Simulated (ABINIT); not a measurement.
# CuCl (R3m): G0W0 with ABINIT, start to end, part 3 of 3

How does a plane-wave GW calculation on CuCl (R3m) run from the first input to the gap?

ABINIT 10.8.3; LDA and many-body steps on it, plane waves. Known limits of the many-body steps: not at the basis limit; d shell near the gap, gap tends to lie low; coarse k mesh.

So far. Step 4 (Empty states on the mesh, 4×4×4 mesh, 53 bands): On this mesh the gap is 0.395 eV. Step 5 (Screening, 4×4×4 mesh, 49 bands, screening to 106.1 eV): Local fields lower ε∞ by 2 %. On a Γ-centred mesh this coarse the value itself is usually too large, while a short band sum pulls it down.

In doubt: a PseudoDojo file used here is known to give poor structures and forces, which bears on pressures, cells, forces and phonons.

## Step 6: Self-energy, 4×4×4 mesh, 49 bands, screening to 106.1 eV

The self-energy is evaluated for the states that the input lists, and the levels follow from it, in one-shot runs by the linearised quasiparticle equation.

This step: G0W0 on LDA, plane waves, norm-conserving pseudopotentials.

File run.abi:

```
acell 3*1.0 Angstrom
rprim 
  1.917158992637 1.106872260478 3.068559507900
  -1.917158992637 1.106872260478 3.068559507900
  -0.000000000000 -2.213744520957 3.068559507900
ntypat 2
znucl 29 17
natom 2
typat 1 2
xred 
  0.987294000000 0.987294000000 0.987294000000
  0.245706000000 0.245706000000 0.245706000000
pp_dirpath "pseudos"
pseudos "Cu.upf, Cl.upf"
ecut 38
ngkpt 4 4 4
nshiftk 1
shiftk 0 0 0
kptopt 1
chksymbreak 0
istwfk *1
occopt 1
irdwfk 1
optdriver 4
nband 49
gwcalctyp 0
ecutsigx 38
symsigma 1
nkptgw 1
kptgw 
  0.0000000000 0.0000000000 0.0000000000
bdgw 
  12 16
ecuteps 3.9
irdscr 1
ppmodel 1
indata_prefix "in"
outdata_prefix "out"
tmpdata_prefix "tmp"
```

On the command line:

```console
$ OMP_NUM_THREADS=1 mpirun -n 8 abinit run.abi > log
```

Numbers of over 12 decimals in the logs are rounded to 6 here.

Output:

```text
.Version 10.8.3 of ABINIT. v10.8.2 released Aug 2026.

 Symmetries : space group R3 m (#160); Bravais hR (rhombohedral)
[... echo of the input left out ...]
== DATASET  1 ==================================================================
-   mpi_nproc: 8, omp_nthreads: 1 (-1 if OMP is not activated)

--- !DatasetInfo
iteration_state: {dtset: 1, }
dimensions: {natom: 2, nkpt: 13, mband: 49, nsppol: 1, nspinor: 1, nspden: 1, mpw: 2970, }
cutoff_energies: {ecut:  38.0, pawecutdg:  -1.0, }
electrons: {nelect:   2.60000000E+01, charge:   0.00000000E+00, occopt:   1.00000000E+00, tsmear:   1.00000000E-02, }

 SIGMA: Calculation of the GW corrections

 Based on a program developped by R.W. Godby, V. Olevano, G. Onida, and L. Reining.
 Incorporated in ABINIT by V. Olevano, G.-M. Rignanese, and M. Torrent.
.Using double precision arithmetic ; gwpc =  8

[... cell and pseudopotentials left out ...]
--------------------------------------------------------------------------------

 ==== K-mesh for the wavefunctions ====
 Number of points in the irreducible wedge :    13
[... list of points left out ...]
 Together with  6 symmetry operations and time-reversal symmetry
 yields    64 points in the full Brillouin Zone.

 ==== Q-mesh for screening function ====
 Number of points in the irreducible wedge :    13
[... list of points left out ...]
 Together with  6 symmetry operations and time-reversal symmetry
 yields    64 points in the full Brillouin Zone.

 vcoul_init : cutoff-mode = AUXILIARY_FUNCTION
 q-points for optical limit:   1
     1)      0.000010    0.000020    0.000030
 setmesh: FFT mesh size selected  =    40x   40x   40
          total number of points  =        64000

 Number of electrons calculated from density =   26.0000; Expected =   26.0000
 average of density, n =  0.098613
 r_s =    1.3427
 omega_plasma =   30.2917 [eV]

 === KS Band Gaps ===
  >>>> For spin  1
   Minimum direct gap =   0.3953 [eV], located at k-point      :   0.0000  0.0000  0.0000
   Fundamental gap    =   0.3953 [eV], Top of valence bands at :   0.0000  0.0000  0.0000
                                       Bottom of conduction at :   0.0000  0.0000  0.0000
 SIGMA fundamental parameters:
 PLASMON POLE MODEL  1
 number of plane-waves for SigmaX                 2921
 number of plane-waves for SigmaC and W            113
 number of plane-waves for wavefunctions          2921
 number of bands                                    49
 number of independent spin polarizations            1
 number of spinorial components                      1
 number of k-points in IBZ                          13
 number of q-points in IBZ                          13
 number of symmetry operations                       6
 number of k-points in BZ                           64
 number of q-points in BZ                           64
 number of frequencies for dSigma/dE                 9
 frequency step for dSigma/dE [eV]                0.25
 number of omega for Sigma on real axis              0
 max omega for Sigma on real axis  [eV]           0.00
 zcut for avoiding poles [eV]                     0.10

 EPSILON^-1 parameters (SCR file):
 dimension of the eps^-1 matrix on file            113
 dimension of the eps^-1 matrix used               113
 number of plane-waves for wavefunctions          2921
 number of bands                                    49
 number of q-points in IBZ                          13
 number of frequencies                               2
 number of real frequencies                          1
 number of imag frequencies                          1

 matrix elements of self-energy operator (all in [eV])

 Perturbative Calculation

--- !SelfEnergy_ee
iteration_state: {dtset: 1, }
kpoint     : [   0.000,    0.000,    0.000, ]
spin       : 1
KS_gap     :    0.395
QP_gap     :    1.537
Delta_QP_KS:    1.142
data: !SigmaeeData |
     Band     E0 <VxcDFT>   SigX SigC(E0)      Z dSigC/dE  Sig(E)    E-E0       E
       12   4.199 -28.327 -35.313   6.421   0.739  -0.354 -28.745  -0.417   3.781
       13   4.199 -28.327 -35.313   6.421   0.739  -0.354 -28.745  -0.417   3.781
       14   4.594 -11.479  -6.850  -3.731   0.808  -0.238 -10.754   0.725   5.319
       15  10.662 -11.649  -6.002  -4.249   0.807  -0.239 -10.521   1.128  11.790
       16  10.662 -11.649  -6.002  -4.249   0.807  -0.239 -10.521   1.128  11.790

== END DATASET(S) ==============================================================
================================================================================

 -outvars: echo values of variables after computation  --------
           etotal      0.0000000000E+00
            nband          49
             nkpt          13
          spgroup         160
 [... the other variables as echoed above ...]

 Calculation completed.
```

Wall time 4.6 s (8 MPI ranks of Arm Neoverse N1, shared host); peak memory 0.62 GiB; 36 s of CPU time.

This step gave:

| Quantity | Value |
| --- | --- |
| G0W0 gap on the points computed | 1.538 eV |
| starting gap on the mesh | 0.3954 eV |
| k of the valence top | 0, 0, 0 |
| k of the conduction bottom | 0, 0, 0 |
| Z at the valence top | 0.739 |
| Z at the conduction bottom | 0.808 |
| least direct G0W0 gap on the computed points | 1.538 eV |

The gap on the mesh goes from 0.40 eV to 1.54 eV, a correction of +1.14 eV.

Limits: finite bands, cutoff and mesh; d shell near the gap, gap tends to lie low; coarse k mesh. v1 is the top filled band, c1 the lowest empty one. Levels before and after the correction, in eV, zero at the valence-band top of each column:

```tsv
	conduction bottom	valence top
Kohn-Sham	0.40	0.00
G0W0	1.54	0.00
```

```tsv
	level	energy (eV)
Kohn-Sham	Γ v2-v1	0.000
Kohn-Sham	Γ c1	0.395
Kohn-Sham	Γ c2-c3	6.464
G0W0	Γ v2-v1	0.000
G0W0	Γ c1	1.538
G0W0	Γ c2-c3	8.009
```

## Step 7: Where the time went

Times are wall times on 8 MPI ranks of Arm Neoverse N1, shared host, good to a factor of about two.

```tsv
step	time	share	memory (GiB)
ground state	21 s	20 %	0.56
bands along the symmetry lines	18 s	17 %	0.52
empty states on the mesh	18 s	17 %	0.5
screening	43 s	41 %	1.2
self-energy	4.6 s	4 %	0.62
```

## Step 8: What came out

```
LDA gap              : 0.40 eV, direct
G0W0 gap on the mesh : 1.54 eV
GW settings          : 4×4×4 mesh, 49 bands, screening to 106.1 eV, Godby-Needs plasmon pole
known limits         : not at the basis limit; d shell near the gap, gap tends to lie low; coarse k mesh
```

**Reading.** G0W0 moves the gap on the mesh from 0.40 eV to 1.54 eV (+1.14 eV), with Z of 0.74 and 0.81 at the edges. Local fields lower the RPA ε∞ on this mesh from 24.33 to 23.79; a Γ-centred mesh this coarse tends to raise both, most where the direct gap is narrow, while a short band sum lowers them. Only 1 of the mesh's irreducible points was corrected, so a valley elsewhere could overtake. The dearest step here is «screening». Bands and cutoff are finite, so the gap is not at the basis limit. The miss can reach some tenths of an eV and take either sign; the mesh is an error of its own. In the G0W0 run levels were corrected at 1 k point alone, so a gap called «on the mesh» is the least over those, and an edge elsewhere would be missed. The 4×4×4 mesh is coarse for this cell, which bears on the long-range parts of exchange and screening. A d shell, filled or nearly so, lies near the gap. One-shot GW converges very slowly in bands there, not always from below, and on a semilocal start the gap tends to come out low; starts rich in exact exchange can overshoot instead.

[Paths, hosts, dates, memory and timing lines, banners, echoed tables and standing remarks are left out of the program output.]

[Logs are printed without paths, hosts, clocks, repeated set-up lines and the standing remarks that a program may print on its own settings, such as how far it seeks lower states.]

[Runs of the session that timed out or met a known fault of the program may be left out.]

[Hosts, paths, dates, database ids (printed as entryN), source tags and the programs' standing remarks are cut or masked in the printed files.]

[G0W0 gaps are taken among the corrected bands and points alone; a level outside them can change the order at an edge.]

[Where the unnamed code stands beside ABINIT at settings called matched, ABINIT's density can come from a denser mesh and the files from another edition; pairs whose starting gaps differed by over 0.03 eV were left out, so agreement reads better than it is.]
